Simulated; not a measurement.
# Lattice dynamics of Al (Fm-3m, 1 atom in the cell), part 2 of 2

Task: relax Al (Fm-3m, 1 atom in the cell), then find its harmonic phonons.

DFT PBEsol, scalar-relativistic, plane waves, PAW.

So far. Step 3 (Tight relaxation): The forces vanish by symmetry and the pressure is -0.001 GPa, within the tolerances set. The cell now holds 16.16 Å³/atom. The relaxed cell has a = 4.014 Å (conventional setting).

**4. Response at finite wavevector**

Stability and thermal properties need the whole zone. Linear response on a 4×4×4 q mesh gives force constants as far as a supercell of that size would.

Contents of input.yaml:

```yaml
crystal:
  lattice:
    - [0.0, 2.0068279831, 2.0068279831]
    - [2.0068279831, 0.0, 2.0068279831]
    - [2.0068279831, 2.0068279831, 0.0]
  atoms:
    - { symbol: Al, position: [0.0, 0.0, 0.0] }
kpoints:
  mp_grid: { grid: [24, 24, 24] }
hamiltonian:
  xc: pbesol
scf:
  occupations: { method: methfessel_paxton, width: 0.2 }
output:
  eigenvalues: true
phonons:
  method: dfpt
  qmesh: [4, 4, 4]
  temperatures: { t_max: 1000, t_step: 50 }
  qpath:
    path:
      - [[0.0, 0.0, 0.0], [0.5, 0.0, 0.5], [0.625, 0.25, 0.625]]
      - [[0.375, 0.375, 0.75], [0.0, 0.0, 0.0], [0.5, 0.5, 0.5], [0.5, 0.25, 0.75], [0.5, 0.0, 0.5]]
    npoints: 10
```

Launch:

```console
dft run input.yaml --threads 4 --pin off --max-ram 7168MiB --backend cpu --events-out ev --progress --plain --runs-dir out
```

Numbers of over 12 decimals in the logs are rounded to 6 here.

Log:

```text
[...]
Crystal: 1 atoms, lattice volume = 16.164 Å³
Basis set: ecut = 420 eV, 331 PW (Γ), exchange–correlation on 40×40×40 points (8 copies of the dense FFT grid, shifted against one another)
Bands: 6, of which v1, the nominal top of the filled ones, is band 2 counted from 1 (1 counted from 0)
Symmetry: 48 space group operations
k-points: 413 of 13824
[...]
SCF iter   1: F=—  HF=-524.546869 eV  |F-HF|=—  |Δ(HF+E_count)|=         —  Δρ=7.30e-4  dr2=3.86e-5  ethr=1.77e-3  ⟨swp⟩=4.6  Hψ=20397  notcnv=0
[...]
SCF iter   6: F=-524.546881 eV  HF=-524.546881 eV  |F-HF|=3.07e-12  |Δ(HF+E_count)|=  1.48e-11  S|Δr|=    0.00e0  Δρ=2.23e-7  dr2=8.28e-12  ethr=1.00e-12  ⟨swp⟩=5.4  Hψ=8134  notcnv=0
SCF 1 converged in 6 iterations: F = -524.546881 eV  dr2 = 8.28e-12
[...]
NSCF: frozen V_eff on 413 k-points
WARN: eigensolver did not converge in 7 slots of this pass, the one above among them; of largest residual over every band (k=158): 1 band(s) unlocked (lowest unlocked band 5, counted from 0; max residual 1.08e-2 eV among the unlocked bands, 1.08e-2 eV over every band); of lowest unlocked band (k=54): band 5
[...]
DFPT response loops at q = (0, 0, 0) (fractional): preconditioner auto → Kerker (q_TF=auto, 2.061 Å⁻¹) (partly filled bands, converged f_vac=0.000); β = 1.00, the filter's whole step (`scf.mixing.beta` (0.50) is not read by the response loops under this deck's `scf.mixing.preconditioner`; to damp them name `kerker` or `kerker_dos`, under which they read `scf.mixing.beta`, and type it under 1.00, their step now; both keys bind the ground state too); Broyden in place of MSR1
[...]
SCF converged after 6 iterations
[...]
Free energy (F): -524.546881 eV
[...]
Internal energy: -524.546351 eV  (E = F + TS)
E sigma→0 (E₀):  -524.546748 eV
Entropy (-TS):   -0.000530 eV (-0.530 meV/atom)
Fermi energy:    8.111101 eV
[...]
--- Band table (eV; the first three rows and the last of 413) ---
[...]
--- Phonons (Γ-DFPT): 1 representative perturbation + reference (Σ response iterations 3) ---
  ASR residual: 4.056e-6 → 0.000e0 eV/Å²; symmetrization residual: 3.035e-15 eV/Å²
  ASR residual per site (eV/Å²): 4.06e-6
  Γ frequencies (cm⁻¹): 0.00 0.00 0.00
--- Phonons (arbitrary-q DFPT): 8 irreducible q on the 4×4×4 mesh ---
  q = [0.0000, 0.0000, 0.0000] (star 1, of the zone-centre solve; hermiticity 8.64e-12, symmetrization 7.48e-10): -0.00 -0.00 -0.00
  q = [0.0000, 0.0000, 0.2500] (star 8, 1 solved perturbation on 7200 of 13824 k-point pairs; hermiticity 4.21e-15, symmetrization 9.83e-15): 114.26 114.26 224.55
[...]
q = [0.0000, 0.2500, 0.2500] (star 6, 2 solved perturbations in 5784 linear systems a pass and spin channel, the states on 3756 of 13824 k-point pairs; hermiticity 1.85e-15, symmetrization 1.29e-15): 142.19 142.19 240.79
[...]
sum rule: each row above includes the acoustic sum rule's correction from the zone centre's row sums; it moved no ω² by more than (0.20 cm⁻¹)²
  mesh force constants: q→R imaginary residual 0.00e0; ASR residual 4.056e-6 → 0.000e0 eV/Å²; symmetrization residual 3.553e-15 eV/Å²
  interpolated dispersion: 62 rows × 3 modes
  density of states and harmonic sums: on the 28×28×28 q-mesh, interpolated from the force constants of a 4×4×4 supercell (no non-analytic term)
  largest difference from the sums on the solved wave vectors: F 9.70e-3 eV, S 1.37e-5 and C_V 4.03e-6 eV/K
  zero-point energy: 0.039657 eV/cell   skipped modes (ω ≤ 0): 3   left out of the sums: 4.56e-5 of the cell's modes: C_V's classical limit lies that fraction below 3 k_B per atom; for a crystal, a wire or a layer, F and S can be off by more, and a phonons.interpolated_qmesh denser along its periods is the remedy for the sampling
```

Wall time 93 s (4 threads of Arm Neoverse V1, shared host); peak memory 3.1 GiB.

This step gave:

* sum-rule residual before enforcement: 4.06e-6 eV/Å²
* lowest frequency on the path: 0 cm⁻¹
* highest frequency on the path or at a solved wavevector: 328 cm⁻¹
* mean frequency: 213.3 cm⁻¹
* Debye temperature (second moment): 413 K
* logarithmic mean frequency: 202.8 cm⁻¹
* lowest mode on the q mesh (acoustic modes at Γ apart): 114.3 cm⁻¹
* zero-point energy per atom: 39.66 meV
* heat capacity at 300 K: 22.74 J/(mol atoms K)
* vibrational entropy at 300 K: 26.77 J/(mol atoms K)

Frequencies (cm⁻¹) solved at each irreducible wavevector; negative means imaginary. Frequencies by wavevector, by row:

| q in reciprocal lattice units | star | mode 1 | mode 2 | mode 3 |
| --- | --- | --- | --- | --- |
| 0 0 0 | 1 | 0 | 0 | 0 |
| 0 0 0.25 | 8 | 114.3 | 114.3 | 224.6 |
| 0 0 -0.5 | 4 | 142.9 | 142.9 | 328 |
| 0 0.25 0.25 | 6 | 142.2 | 142.2 | 240.8 |
| 0 0.25 -0.5 | 24 | 177.5 | 223.7 | 299.3 |
| 0 0.25 -0.25 | 12 | 159.2 | 221.5 | 284.6 |
| 0 -0.5 -0.5 | 3 | 198.4 | 198.4 | 322.4 |
| 0.25 -0.5 -0.25 | 6 | 221.7 | 271.1 | 271.1 |

Interpolated from a 4×4×4 q mesh. The phonon branches at the labelled points (cm⁻¹):

| point | branch 1 | branch 2 | branch 3 |
| --- | --- | --- | --- |
| Γ | 0 | 0 | 0 |
| halfway | 142 | 142 | 241 |
| X | 198 | 198 | 322 |
| halfway | 196 | 219 | 315 |
| U | 189 | 260 | 293 |
| jump to K | 189 | 260 | 293 |
| halfway | 135 | 170 | 248 |
| Γ | 0 | 0 | 0 |
| halfway | 114 | 114 | 224 |
| L | 143 | 143 | 328 |
| halfway | 176 | 221 | 308 |
| W | 222 | 271 | 271 |
| halfway | 210 | 224 | 308 |
| X | 198 | 198 | 322 |

The phonon branches as a text plot (rows in cm⁻¹):

```
    321 |           ****                        ******         **
    308 |         **    *                      *      *      **
    294 |        *       ** ***               *        **   *
    280 |                  *   *                         * *
    266 |       *         *                  *           ***
    253 |                *  *   *                       *
    239 |      *        *                              *    **
    226 |              *     **             *         *   **
    212 |                        *                       *  ***
    198 |    **     *****      *                     *  *      **
    184 |        ***     ***               *        *  *
    171 |                   *   * **                 **
    157 |   *   *            ***                   **
    144 |      *                          *    *****
    130 |                       **           **
    116 |  * **                  *  *       *
    102 |                         **       *
     89 |   *                     **     *
     75 |                                 *
     62 | **                        **
     48 |                               **
     34 | *                          *
     20 |                               *
      7 |*                            **
         Γ           X  U|K            Γ         L        W     X
```

Tetrahedra on a 28×28×28 mesh, mean over bins of 5 cm-1. Interpolated from a 4×4×4 q mesh. The phonon density of states by wavenumber; read off at these points:

| wavenumber (cm⁻¹) | phonon density of states (1/cm⁻¹/cell) |
| --- | --- |
| 2 | 0 |
| 12 | 2.0e-5 |
| 22 | 1.2e-4 |
| 28 | 1.7e-4 |
| 38 | 3.3e-4 |
| 48 | 5.3e-4 |
| 58 | 8.1e-4 |
| 62 | 9.6e-4 |
| 72 | 0.00135 |
| 82 | 0.00182 |
| 92 | 0.0024 |
| 98 | 0.00276 |
| 108 | 0.00363 |
| 118 | 0.00482 |
| 128 | 0.00658 |
| 132 | 0.00785 |
| 142 | 0.0137 |
| 152 | 0.0170 |
| 162 | 0.0182 |
| 168 | 0.0188 |
| 178 | 0.0200 |
| 188 | 0.0213 |
| 192 | 0.0220 |
| 198 | 0.0220 |
| 202 | 0.0175 |
| 212 | 0.0134 |
| 222 | 0.0102 |
| 232 | 0.0101 |
| 238 | 0.0101 |
| 248 | 0.00991 |
| 258 | 0.00929 |
| 268 | 0.00774 |
| 272 | 0.00571 |
| 282 | 0.0119 |
| 292 | 0.0273 |
| 298 | 0.0277 |
| 302 | 0.0190 |
| 308 | 0.0142 |
| 318 | 0.00778 |
| 328 | 8.8e-4 |

Second derivatives of the energy by pair, one row for each kind of neighbour of each atom listed. Each entry sums the pair over the periodic images of the supercell that the q mesh stands for, and in a polar crystal it holds the long-range dipole part too. Force constants by pair, by row:

| atom | neighbour | distance (Å) | third of the trace (eV/Å²) | along the pair's line (eV/Å²) |
| --- | --- | --- | --- | --- |
| Al1 | itself | 0 | 4.906 | – |
| Al1 | Al | 2.838 | -0.3909 | -1.333 |
| Al1 | Al | 4.014 | -0.0406 | -0.1303 |
| Al1 | Al | 4.916 | 0.0066 | 0.0373 |
| Al1 | Al | 5.676 | -0.0357 | -0.0709 |
| Al1 | Al | 6.346 | 1.00e-4 | 0.0035 |
| Al1 | Al | 6.952 | 0.027 | 0.027 |

Harmonic thermodynamic functions per atom, from the density of states. Interpolated from a 4×4×4 q mesh. Thermodynamic functions, by row:

| T (K) | F_vib (meV/atom) | S (J/mol-atom/K) | C_V (J/mol-atom/K) |
| --- | --- | --- | --- |
| 0 | 39.66 | 0 | 0 |
| 50 | 39.53 | 1.098 | 3.428 |
| 100 | 37.71 | 6.341 | 12.37 |
| 200 | 24.9 | 17.98 | 20.39 |
| 300 | 1.48 | 26.77 | 22.74 |
| 400 | -29.88 | 33.46 | 23.67 |
| 500 | -67.42 | 38.8 | 24.11 |
| 600 | -110 | 43.22 | 24.36 |
| 700 | -156.8 | 46.98 | 24.51 |
| 800 | -207.2 | 50.26 | 24.61 |
| 900 | -260.8 | 53.17 | 24.68 |
| 1000 | -317.3 | 55.77 | 24.73 |

Harmonic mean-square displacement, third of the trace. Interpolated from a 4×4×4 q mesh. Mean square displacements, by row:

| T (K) | Al1 U_eq (Å²) |
| --- | --- |
| 0 | 0.00328 |
| 100 | 0.00417 |
| 300 | 0.0091 |
| 600 | 0.01747 |

Symmetry leaves 8 wavevectors to solve. The lowest mode among them, the acoustic zeros apart, lies at q = (0, 0, 0.25) and is real, 114 cm⁻¹.

**5. What came out**

```
space group after relaxation (within 0.01 Å)            : Fm-3m
volume per atom                                         : 16.2 Å³
electronic character                                    : no gap on this mesh
lowest mode on the q mesh (acoustic modes at Γ apart)   : 114 cm⁻¹
highest frequency on the path or at a solved wavevector : 328 cm⁻¹
zero-point energy per atom                              : 39.7 meV
heat capacity at 300 K                                  : 22.7 J/(mol atoms K)
vibrational entropy at 300 K                            : 26.8 J/(mol atoms K)
Debye temperature (second moment)                       : 413 K
imaginary modes on the 4×4×4 q mesh                     : none
```

**Reading.** The structure is a minimum as far as tested: no mode is imaginary at the 8 irreducible wavevectors of the 4×4×4 mesh, and the softest away from the acoustic zeros lies at 114 cm⁻¹. With no gap, or one that is small against the smearing, the frequencies hang on the k mesh and the smearing, most of all near Kohn anomalies. A phonon run warned that its eigensolver left some bands unconverged in a pass. These are harmonic frequencies at zero temperature: anharmonic shifts, linewidths and thermal expansion are left out.

[Logs are printed without paths, hosts, clocks, repeated set-up lines and the standing remarks that a program may print on its own settings, such as how far it seeks lower states.]

[Hosts, paths, dates, database ids (printed as entryN), source tags and the programs' standing remarks are cut or masked in the printed files.]
